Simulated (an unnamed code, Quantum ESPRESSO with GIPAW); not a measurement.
# SnS2 (Berndtite-2T): working out the 33S quadrupolar coupling

A plane-wave PAW calculation (PBE, the unnamed code) gives this electric field gradient, in 10²¹ V/m² and Cartesian axes, at one S site of SnS2 (Berndtite-2T) (atom 2; bound to Sn3; site symmetry 3m):

```
      1.9297        0.0000        0.0000
      0.0000        1.9297        0.0000
      0.0000        0.0000       -3.8595
```

33S has spin 3/2, Q = -0.0694 barn and |γ|/2π = 3.2717 MHz/T. The cell is the P-3m1 form of a database entry, atoms relaxed, static and at 0 K, with no spin-orbit coupling beside its heavy atoms. 

**Task.** Find C_Q, η_Q and ν_Q, and the shift and width of the central transition under fast MAS at 11.7 T and 14.1 T.

1. The tensor is symmetric and traceless. Its eigenvalues, ordered by size, are V_xx = 1.9297, V_yy = 1.9297 and V_zz = -3.8595.

2. η_Q = (V_xx − V_yy)/V_zz = 0.000.

3. C_Q = eQV_zz/h. One unit of 10²¹ V/m² with one barn gives 24.18 MHz, so C_Q = 24.18 × −0.0694 × −3.8595 = 6.477 MHz. A spectrum shows its size, not its sign.

4. ν_Q = 3C_Q/[2I(2I−1)] = 3.238 MHz in size, and P_Q = |C_Q|√(1 + η²/3) = 6.477 MHz.

5. The resonances lie at ν0 = 38.28 and 46.13 MHz, so ν_Q/ν0 is 0.085 at most and second order holds. The centre of gravity moves by δ_Q = −(3/40)(P_Q/ν0)² F × 10⁶ ppm, with F = [I(I+1) − 3/4]/[I²(2I−1)²] = 0.3333: -716 ppm at 11.7 T and -493 ppm at 14.1 T.

6. Summing the second-order term over orientations gives a full width of 1533 ppm (59 kHz) and 1056 ppm (49 kHz). In ppm both fall as 1/B²: (11.7/14.1)² = 0.689. The spinning rate must pass the static width for this shape to show cleanly.

Cost of the run (unnamed code, SCF and fields at the nuclei, PBE, SnS2, 3 atoms, k-mesh 14×14×8, cutoff 420 eV): 3.6 s of wall time on 4 threads of Arm Neoverse V1, shared host.

[Banner, clock, file and message-heading lines were taken out of the pw.x and gipaw.x logs.]

[Logs are printed without paths, hosts, clocks, repeated set-up lines and the standing remarks that a program may print on its own settings, such as how far it seeks lower states.]

[Hosts, paths, dates, database ids (printed as entryN), source tags and the programs' standing remarks are cut or masked in the printed files.]

[This study's Quantum ESPRESSO runs used a patched development version (8.0dev).]
